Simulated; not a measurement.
# Formation energy and levels of the vacancy V_F in LiF (Fm-3m)

Charge states of V_F in LiF (Fm-3m), set against the band edges. Model: a cell of 54 host atoms with 1 F taken out.

Method: place-levels on PBEsol runs: charge-transition levels and formation energies with image-charge correction and potential alignment at the atomic sites; PAW set soft_1.

## (1) The structure

The cell holds 53 atoms: 27 Li and 26 F. Its edges and angles: a = 8.244 Å, b = 8.244 Å, c = 8.244 Å, α = 60.0°, β = 60.0°, γ = 60.0°. It derives from LiF (space group Fm-3m). Nearest the centre at fractional (0.500, 0.500, 0.500): Li46 at 1.94 Å, Li50 at 1.94 Å, Li34 at 1.94 Å, Li28 at 1.94 Å, Li44 at 1.94 Å, Li32 at 1.94 Å, F10 at 2.75 Å, F22 at 2.75 Å.

Screening for the image-charge correction: ε∞ = 2.09, ε0 = 9.46, from a response run on this crystal (DFPT, PBEsol) at that run's own cell.

The relaxed host is scaled by −3.0 % along all axes; the dielectric constants are those of the unstrained host.

The cell's shortest repeat is 8.2 Å.

## (2) What was run first

A transition level is the Fermi level at which two charge states cost the same, so each charge needs its own total energy, at its own relaxed structure.

Each atom starts 0.05 Å or so off its site in a random direction: a symmetric start keeps its symmetry, and would miss off-centre moves and Jahn–Teller distortions. Forces are taken at one point at (¼, ¼, ¼). The cell holds 1 electron more than the neutral one, with a uniform background that keeps it neutral on the whole.

The sampling was tested on the host first: at the k-points planned (1x1x1 shifted 0.25 0.25 0.25) its energy lies 0.007 eV an atom from the dense-mesh value, under the bound of 0.02 eV set for this test; that bounds the host's error, not the defect's.

One state's input; the others differ in charge, spin, start and seed, and in occupations where the table says so.

File qm1.relax/input.yaml:

```yaml
crystal:
  lattice:
    - [0.0, 5.82958511, 5.82958511]
    - [5.82958511, 0.0, 5.82958511]
    - [5.82958511, 5.82958511, 0.0]
  atoms:
    - { symbol: Li, position: [0.0, 0.0, 0.0] }
    - { symbol: F, position: [0.16666667, 0.16666667, 0.16666667] }
[... 6 atom lines left out ...]
    - { symbol: Li, position: [0.0, 0.33333333, 0.33333333] }
    - { symbol: F, position: [0.16666667, 0.5, 0.5] }
[... 1 atom line left out ...]
    - { symbol: F, position: [0.16666667, 0.5, 0.83333333] }
[... 3 atom lines left out ...]
    - { symbol: F, position: [0.16666667, 0.83333333, 0.5] }
[... 4 atom lines left out ...]
    - { symbol: Li, position: [0.33333333, 0.0, 0.33333333] }
    - { symbol: F, position: [0.5, 0.16666667, 0.5] }
[... 1 atom line left out ...]
    - { symbol: F, position: [0.5, 0.16666667, 0.83333333] }
[... 1 atom line left out ...]
    - { symbol: F, position: [0.5, 0.5, 0.16666667] }
[... 1 atom line left out ...]
    - { symbol: Li, position: [0.33333333, 0.33333333, 0.66666667] }
    - { symbol: F, position: [0.5, 0.5, 0.83333333] }
[... 1 atom line left out ...]
    - { symbol: F, position: [0.5, 0.83333333, 0.16666667] }
    - { symbol: Li, position: [0.33333333, 0.66666667, 0.33333333] }
    - { symbol: F, position: [0.5, 0.83333333, 0.5] }
    - { symbol: Li, position: [0.33333333, 0.66666667, 0.66666667] }
[... 4 atom lines left out ...]
    - { symbol: F, position: [0.83333333, 0.16666667, 0.5] }
[... 3 atom lines left out ...]
    - { symbol: F, position: [0.83333333, 0.5, 0.16666667] }
    - { symbol: Li, position: [0.66666667, 0.33333333, 0.33333333] }
    - { symbol: F, position: [0.83333333, 0.5, 0.5] }
    - { symbol: Li, position: [0.66666667, 0.33333333, 0.66666667] }
[... 3 atom lines left out ...]
    - { symbol: Li, position: [0.66666667, 0.66666667, 0.33333333] }
[... 2 atom lines left out ...]
    - { symbol: F, position: [0.83333333, 0.83333333, 0.83333333] }
  host:
    repeats: [3, 3, 3]
    atoms:
      - { symbol: Li, position: [0.0, 0.0, 0.0] }
      - { symbol: F, position: [0.5, 0.5, 0.5] }
total_charge: -1
basis:
  ecutwfc: 420
  xc_grid: 2
hamiltonian:
  xc: pbesol
  pseudopotentials: { kind: paw, paw: { folder: soft_1 }, xc_functional: pbe }
kpoints:
  mp_grid: { grid: [1, 1, 1], shift: [0.25, 0.25, 0.25] }
scf:
  occupations: { method: fixed }
  max_iter: 60
output:
  forces: true
  charged_corrections:
    epsilon: 2.09
    static_epsilon: 9.46
    defect_position: [0.5, 0.5, 0.5]
relax:
  f_tol: 0.02
  max_steps: 80
  random_displacement: { amplitude: 0.05, seed: 5730 }
checkpoint:
  write: "../qm1.relax.run"
  compress: false
  write_wavefunctions: true
  write_every: 100000
```

On the command line:

```console
dft run input.yaml --threads 4 --pin off --max-ram 7536MiB --backend cpu --events-out ev --progress --plain --runs-dir out
```

The relaxed structure is kept and the sampling changed to a 2×2×2 shifted mesh.

The run of this state that the levels use, under PBEsol:

File qm1.point/input.yaml:

```yaml
crystal:
  checkpoint: "../qm1.relax.run"
  host: checkpoint
total_charge: -1
basis:
  ecutwfc: 420
  xc_grid: 2
hamiltonian:
  xc: pbesol
  pseudopotentials: { kind: paw, paw: { folder: soft_1 }, xc_functional: pbe }
kpoints:
  mp_grid: { grid: [2, 2, 2], shift: [0.5, 0.5, 0.5] }
scf:
  occupations: { method: fermi_dirac, width: 0.01 }
  max_iter: 60
output:
  forces: true
  eigenvalues: true
  charged_corrections:
    epsilon: 2.09
    static_epsilon: 9.46
    defect_position: [0.5, 0.5, 0.5]
  eigenstates: { localisation: true }
  populations: true
  band_densities: [{ bands: [v1, v1] }, { bands: [c1, c1] }]
  write_density: true
  write_potential: true
  volumetric_format: npy
checkpoint:
  read: "../qm1.relax.run"
  write: "../qm1.point.run"
  compress: false
  write_wavefunctions: false
  write_every: 100000
```

Relaxations under PBEsol at one point at (¼, ¼, ¼); times on 4 threads of AMD EPYC 9R14 (Zen 4), shared host:

```csv
charge,moment (μB),occupations,outcome,steps,largest displacement against the far atoms (Å),time
−1,0,fixed,converged,4,0.10,9.4 s
0,1,fixed,converged,4,0.02,16 s
+1,0,fixed,converged,5,0.17,9.7 s
```

Single points under PBEsol at a 2×2×2 shifted mesh; times on 4 threads of AMD EPYC 9R14 (Zen 4), shared host:

```csv
charge,moment (μB),occupations,outcome,time
−1,0,fermi-dirac,converged,12 s
0,1,fermi-dirac,converged,26 s
+1,0,fermi-dirac,converged,13 s
```

Distances (Å) from the ideal centre to the nearest atoms after relaxation with PBEsol:

```csv
charge,moment (μB),1.,2.,3.,4.,5.,6.
−1,0,Li 1.84,Li 1.84,Li 1.84,Li 1.84,Li 1.85,Li 1.85
0,1,Li 1.96,Li 1.96,Li 1.96,Li 1.96,Li 1.97,Li 1.97
+1,0,Li 2.11,Li 2.11,Li 2.11,Li 2.12,Li 2.12,Li 2.12
```

## (3) place-levels, PBEsol

A charged cell interacts with its images and the background, and its potential has another zero than the host's. place-levels removes the first by a point-charge model, screened by the static dielectric constant since the ions have relaxed around the charge, and the second by comparing potentials at atoms far from the defect.

The host is a run of the defect-free crystal in the same cutoffs, grids and k-points, so that basis and sampling errors cancel in part in the differences. The host is run in a cell of 2 atoms on a matching mesh. Its band edges are searched through the zone by a band path, so the gap is smaller than, or equal to, that on the mesh. Chemical potentials are energies per atom of F (F2 molecule), run with the same functional and cutoff.

File levels.point.yaml:

```yaml
host:
  run: host.point.run
states: [qm1.point.run, q0_M1.point.run, qp1.point.run]
geometry_from:
  qm1.point.run: qm1.relax.run
  q0_M1.point.run: q0_M1.relax.run
  qp1.point.run: qp1.relax.run
chemical_potentials:
  F:
    energy: -797.650638
    dataset: "<sha256 of the dataset>"
epsilon: 2.09
static_epsilon: 9.46
vertical:
  - { from: qm1.point.run, to: qm1.point_neutral.run }
  - { from: qp1.point.run, to: qp1.point_neutral.run }
```

On the command line:

```console
dft place-levels levels.point.yaml -- --threads 4 --pin off --max-ram 7536MiB
```

Numbers of over 12 decimals in the logs are rounded to 6 here.

The program printed:

```text
[... repeated set-up lines and file paths are left out, and long positions are rounded to six places ...]
(+1/0) 6.092 eV above the valence edge, 3.835 eV under the conduction edge
(0/-1) 7.809 eV above the valence edge, 2.117 eV under the conduction edge
formation energy of charge +1: +0.991 eV with the Fermi level at the valence edge
formation energy of charge 0: +7.082 eV with the Fermi level at the valence edge
formation energy of charge -1: +14.892 eV with the Fermi level at the valence edge
vertical -1 to 0: no energy, since no alignment is typed
  the change from vertical[0].from (qm1.point.run) to vertical[0].to (qm1.point_neutral.run): by its potential at epsilon 2.09 it stands at 0.501 0.500 0.500, with an rms radius of about 1.1 Å (0.6 0.6 0.6 Å across the planes of the cell's vectors); [...]
vertical +1 to 0: no energy, since no alignment is typed
  the change from vertical[1].from (qp1.point.run) to vertical[1].to (qp1.point_neutral.run): by its potential at epsilon 2.09 it stands at 0.499 0.500 0.501, with an rms radius of about 1.1 Å (0.6 0.6 0.6 Å across the planes of the cell's vectors); [...]
  edges by pbesol, gap 9.926 eV; the host is sampled to repeats of 16.49 Å
  the defect's cells are sampled to repeats of 16.49 Å, like sampling
  charge +1: -26379.4316 eV with its correction of +0.114 eV, at epsilon 9.46, aligned at sites: -0.1856 eV, mean over 21 atomic sites at or beyond 4.12 Å from the defect at [0.5000, 0.5000, 0.5000], with +0.000000 for the charge's moments and without [...]
  charge 0: +0.000 eV for its dipole among its images, +0.000 omitted
  charge -1: -26361.9619 eV with its correction of +0.554 eV, at epsilon 9.46, aligned at sites: -0.2542 eV, mean over 21 atomic sites at or beyond 4.12 Å from the defect at [0.5000, 0.5000, 0.5000], with +0.000000 for the charge's moments and without [...]
  of states[2] (qp1.point.run): its alignment with the host at atomic sites is doubtful: the cell is too small to show whether the defect's potential has decayed: take a larger one
  of states[1] (q0_M1.point.run): its alignment with the host at atomic sites is doubtful: the cell is too small to show whether the defect's potential has decayed: take a larger one
  of states[0] (qm1.point.run): its alignment with the host at atomic sites is doubtful: the cell is too small to show whether the defect's potential has decayed: take a larger one
```

It took 0.3 s on 4 threads of AMD EPYC 9R14 (Zen 4), shared host.

Levels between the charges placed, in eV above the valence top:

```csv
,gap (eV),(+1/0),(0/−1)
PBEsol,9.93,6.09,7.81
```

Corrections by state:

```csv
charge,moment (μB),image terms and alignment (eV),band filling (eV),ε used,"over the lowest of its charge, as the program ranks them, band filling apart (eV)"
+1,0.0,0.114,-,9.46,0.000
0,1.0,0.000,-,-,0.000
−1,0.0,0.554,-,9.46,0.000
```

The charged structures listed were also run neutral, and place-levels reads from each pair, by the potential or the spins, how wide the charge is by which they differ; that can be the carrier of either run.

```csv
charge,rms radius (Å),spread where it is widest against the cell (Å),wide from (Å),reading
+1,1.1,0.64,1.17,narrow
−1,1.1,0.64,1.17,narrow
```

The neutral runs of these pairs need not share the spin of the lowest neutral state, and very wide values only mean spread over the cell.

From the program's caveats on the states, each cut to its opening words:

- charge +1, 0 (1 μB), −1: its alignment with the host at atomic sites is doubtful: the cell is too small to show whether the defect's potential has decayed: take a larger one

Chemical potentials of the elements' reference phases, run alike. Formation energies (elemental references), with the Fermi level at the valence top and at the conduction bottom (gap 9.93 eV):

```csv
charge,at valence top (eV),at conduction bottom (eV),correction included (eV)
+1,0.99,10.92,0.11
0,7.08,7.08,0.00
−1,14.89,4.97,0.55
```

```tsv
Fermi level (eV)	lowest formation energy (eV)
0.00	0.99
0.90	1.89
1.80	2.79
2.70	3.70
3.61	4.60
4.51	5.50
5.42	6.41
6.32	7.08
7.22	7.08
8.12	6.77
9.02	5.87
9.93	4.97
```

## (4) The same at the relaxations' own k-points

The relaxations' own energies give the levels at their sampling, for comparison.

File levels.relax_mesh.yaml:

```yaml
host:
  run: host.relax.run
states: [qm1.relax.run, q0_M1.relax.run, qp1.relax.run]
chemical_potentials:
  F:
    energy: -797.650638
    dataset: "<sha256 of the dataset>"
```

On the command line:

```console
dft place-levels levels.relax_mesh.yaml -- --threads 4 --pin off --max-ram 7536MiB
```

The program printed:

```text
(+1/0) 6.001 eV above the valence edge, 3.916 eV under the conduction edge
(0/-1) 7.702 eV above the valence edge, 2.215 eV under the conduction edge
formation energy of charge +1: +0.977 eV with the Fermi level at the valence edge
formation energy of charge 0: +6.978 eV with the Fermi level at the valence edge
formation energy of charge -1: +14.680 eV with the Fermi level at the valence edge
  edges by pbesol, gap 9.917 eV; the host is sampled to repeats of 8.24 Å
[... the lines on each state left out ...]
```

The job ended after 0.11 s (4 threads).

Levels between neighbouring charges, in eV above the valence top:

```csv
,gap (eV),(+1/0),(0/−1)
"one point at (¼, ¼, ¼)",9.92,6.00,7.70
a 2×2×2 shifted mesh,9.93,6.09,7.81
```

Going from one point at (¼, ¼, ¼) to a 2×2×2 shifted mesh moves the levels that carry no band-filling term by up to 0.11 eV and formation energies against the elements by up to 0.21 eV.

## (5) Results

```
gap of the host                                                             : 9.93 eV (PBEsol)
level (plus 1/0)                                                            : 6.09 eV above the valence top
level (0/minus 1)                                                           : 7.81 eV above the valence top
lowest of the charges placed, just above the valence top (0.02 eV)          : +1
lowest of the charges placed, just below the conduction bottom (0.02 eV)    : −1
lowest formation energy at mid-gap of the charges run, elemental references : 5.95 eV
```

What this shows: Of the charges placed (−1, 0 and +1), the lowest changes at 6.09 eV (+1/0) and 7.81 eV (0/−1) above the valence top, in a gap of 9.93 eV. Charges above +1 and below −1 were not placed, so these runs say nothing of levels that involve them. States placed: +1 at 0 μB; 0 at 1 μB; −1 at 0 μB. Other spin states or structures, where not listed, weren't placed. Going from one point at (¼, ¼, ¼) to a 2×2×2 shifted mesh moves the levels that carry no band-filling term by up to 0.11 eV and formation energies against the elements by up to 0.21 eV. The program doubts the alignment of potentials for at least one state, a sign that the cell is small. What this leaves open: the images are only 8.2 Å apart; PBEsol makes the gap too small and tends to spread out bound carriers; where a gas molecule sets a chemical potential or the host's formation energy, its binding is uncorrected.

[Logs are printed without paths, hosts, clocks, repeated set-up lines and the standing remarks that a program may print on its own settings, such as how far it seeks lower states.]

[Hosts, paths, dates, database ids (printed as entryN), source tags and the programs' standing remarks are cut or masked in the printed files.]

[Where a table of states has a column of steps, it counts the stored structures, which are thinned; the runs took as many ionic steps or more.]

[A defect's name tells the site on which it was built; relaxed atoms can leave that site.]

[For some hosts the program warned that the k-mesh of the response run may be too coarse for force constants and the static dielectric constant; such warnings are not shown here.]
